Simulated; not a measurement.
# Screening in LiTaO3 (R3c), part 2 of 2

Wanted: ε∞ of LiTaO3 (R3c) from perturbation theory, a sum over states and the RPA step of G0W0, with cost.

Linear response on LDA, plane waves, PAW. Known limits of the many-body steps: not at the basis limit; no spin-orbit coupling.

So far. Step 2 (Response to a homogeneous field): One over ε∞ averages 0.20, somewhat under the quarter of exact exchange in PBE0. Step 3 (Independent-particle spectrum): The sum gives ε∞ = 5.45 and 5.33 without local fields.

## (3) Independent-particle spectrum (continued)

Level of this step: independent-particle optics on LDA, plane waves, PAW.

Independent particles, no local fields, Gaussian width 0.2 eV. ε₁ against photon energy:

```csv
photon energy (eV),xx=yy,zz
0,5.41,5.29
1,5.51,5.39
2,5.89,5.76
3,6.81,6.67
4,10.6,10.7
5,6.59,3.43
6,1.39,1.18
7,0.132,0.265
8,2.15,2.65
9,3.31,3.85
10,1.49,1.40
11,0.969,0.942
12,0.324,0.155
13,0.304,0.502
14,0.107,-7.8e-4
15,0.206,0.393
16,0.451,0.638
17,0.542,0.467
18,0.244,0.423
19,0.281,0.255
20,0.295,0.371
21,0.0979,0.257
22,-0.0666,-0.187
23,0.234,0.184
24,0.299,0.370
25,0.352,0.489
```

## (4) RPA screening from the G0W0 run

Now the one-shot GW correction: screening in the RPA, then the self-energy of the levels asked for.

This step: G0W0 on LDA, plane waves, PAW.

The input, input.yaml:

```yaml
crystal:
  lattice:
    - [2.577, 1.4878316437, 4.5943333333]
    - [-2.577, 1.4878316437, 4.5943333333]
    - [0.0, -2.9756632874, 4.5943333333]
  atoms:
    - { symbol: Li, position: [0.2808, 0.2808, 0.2808] }
    - { symbol: Li, position: [0.7808, 0.7808, 0.7808] }
    - { symbol: Ta, position: [0.0009, 0.0009, 0.0009] }
    - { symbol: Ta, position: [0.5009, 0.5009, 0.5009] }
    - { symbol: O, position: [0.11927, 0.3637, 0.72643] }
    - { symbol: O, position: [0.72643, 0.11927, 0.3637] }
    - { symbol: O, position: [0.3637, 0.72643, 0.11927] }
    - { symbol: O, position: [0.22643, 0.8637, 0.61927] }
    - { symbol: O, position: [0.8637, 0.61927, 0.22643] }
    - { symbol: O, position: [0.61927, 0.22643, 0.8637] }
kpoints:
  mp_grid: { grid: [4, 4, 4] }
hamiltonian:
  xc: lda
scf:
  occupations: { method: fixed }
gw:
  n_empty_bands: 579
  ecut_chi: 180.0
  qp_bands: [v3, c3]
  qp_kpoints: band_edges
  screening: { model: contour_deformation }
```

Started as:

```console
> dft run input.yaml --threads 3 --pin off --max-ram 92160MiB --backend cuda --events-out ev --progress --plain --runs-dir out --devices 1 --max-vram 13GiB  # rebuilt from the run's record
```

Numbers of over 12 decimals in the logs are rounded to 6 here.

Log:

```text
GPUs: using 1 of 1 available (devices: 1).
[...]
GPU FFT provider: cuFFT
GPU libraries: cuBLAS 13.8.2, cuFFT 12.4.0, cuSOLVER 12.3.4
Crystal: 10 atoms, lattice volume = 105.692 Å³
Basis set: ecut = 420 eV, 2079 PW (Γ)
Bands: 44, of which v1, the nominal top of the filled ones, is band 34 counted from 1 (33 counted from 0)
Symmetry: 6 space group operations
[...]
k-points: 13 of 64 (time reversal used)
[...]
1    33      7.1213   -25.5795     4.3981   -20.5486  0.7379     6.4821     6.4886  root
[...]
12    34      7.0103   -25.6352     4.4100   -20.5837  0.7380     6.3621     6.3689  root
    12    35     12.4670   -13.8299    -5.1378   -20.1026  0.7777    13.6219    13.6018  root
    12    36     12.4670   -13.8299    -5.1378   -20.1026  0.7777    13.6219    13.6018  root
    12    37     12.7704   -15.0356    -5.1859   -21.4110  0.7665    13.9844    13.9598  root
[key lines of the parts left out:]
SCF converged after 7 iterations
Free energy (F): -23112.765762 eV
Fermi energy:    7.294415 eV
```

Wall time 72 s (1 × NVIDIA H100 80GB HBM3 (shared by 6 runs) with 3 threads of AMD EPYC 7R13 (Zen 3), shared host); peak memory 2.1 GiB.

This step gave:

```yaml
bands_summed: 613
rpa_eps_infinity_on_this_mesh_eigenvalues: 4.911, 4.911, 5.009
plane_waves_in_the_screening_matrix: 563
g0w0_gap_on_the_mesh: 5.534 eV
k_of_the_valence_top: 0, 0, 0
k_of_the_conduction_bottom: 0, 0, 0
starting_gap_on_the_mesh: 3.795 eV
least_direct_g0w0_gap_on_the_computed_points: 5.534 eV
```

The gap on the mesh goes from 3.80 eV to 5.53 eV, a correction of +1.74 eV. Between the two edge states, bare exchange in place of the xc potential would open the gap by 10.93 eV, and correlation takes back 9.20 eV.

Mean over the mesh in bins of 0.25 1/Å. Static inverse dielectric function, diagonal against length of q+G:

```
length of q+G (Å⁻¹)  static inverse dielectric function, diagonal
               0.36                                         0.228
               0.53                                         0.264
               0.74                                         0.311
               1.01                                         0.373
               1.26                                         0.441
               1.51                                         0.505
               1.76                                         0.566
               2.00                                         0.621
               2.25                                         0.671
               2.51                                         0.717
               2.75                                         0.755
               3.00                                         0.787
               3.25                                         0.814
               3.50                                         0.837
               3.75                                         0.857
               4.00                                         0.874
               4.25                                         0.889
               4.50                                         0.902
               4.75                                         0.914
               5.00                                         0.925
               5.25                                         0.935
               5.50                                         0.944
               5.76                                         0.952
               6.00                                         0.959
               6.25                                         0.965
               6.50                                         0.971
               6.75                                         0.976
```

## (5) The values together

Times are wall times on 1 × NVIDIA H100 80GB HBM3 (shared by 6 runs) with 3 threads of AMD EPYC 7R13 (Zen 3), shared host, good to a factor of about two.

```
                                          method   mesh  ε∞, low  middle  high  mean  time
perturbation theory (local fields and xc kernel)  6×6×6     5.05    5.05  5.12  5.07  25 s
               sum over states (no local fields)  6×6×6     5.33    5.45  5.45  5.41  34 s
           RPA with local fields, on the GW mesh  4×4×4     4.91    4.91  5.01  4.94  72 s
```

## (6) Outcome

```json
{
 "perturbation theory (local fields and xc kernel)": "5.05, 5.05, 5.12",
 "sum over states (no local fields)": "5.33, 5.45, 5.45",
 "RPA with local fields, on the GW mesh": "4.91, 4.91, 5.01"
}
```

What this shows: Mean Born effective charge: Li1 1.13, Ta3 7.21, O5 -2.78 e. The most distinct maxima of the ε₂ (xx=yy) lie at 5.6 and 9.2 eV, the highest at 5.6 eV. The most distinct maxima of the loss function (xx=yy) lie at 7.4, 22.5 and 23.8 eV, the highest at 23.8 eV. The sum without local fields gives 5.41 in the mean against 5.07 by perturbation theory; local fields lower ε∞ and the xc kernel gives part of it back, though the sum also carries the error of its own mesh. The RPA values on the 4×4×4 mesh average 0.97 times those of perturbation theory (means 4.94 and 5.07). Without the xc kernel RPA should lie a little lower, and the mean does, by little. LDA usually puts the gap too low, which tends to raise ε∞. Ions are clamped, so the lattice part of the static constant is not in these numbers.

[Paths, hosts, dates, memory and timing lines, banners, echoed tables and standing remarks are left out of the program output.]

[Logs are printed without paths, hosts, clocks, repeated set-up lines and the standing remarks that a program may print on its own settings, such as how far it seeks lower states.]

[Runs of the session that timed out or met a known fault of the program may be left out.]

[Cells called generated may have been cut or substituted from an entry of the Crystallography Open Database or the Materials Project.]

[Hosts, paths, dates, database ids (printed as entryN), source tags and the programs' standing remarks are cut or masked in the printed files.]
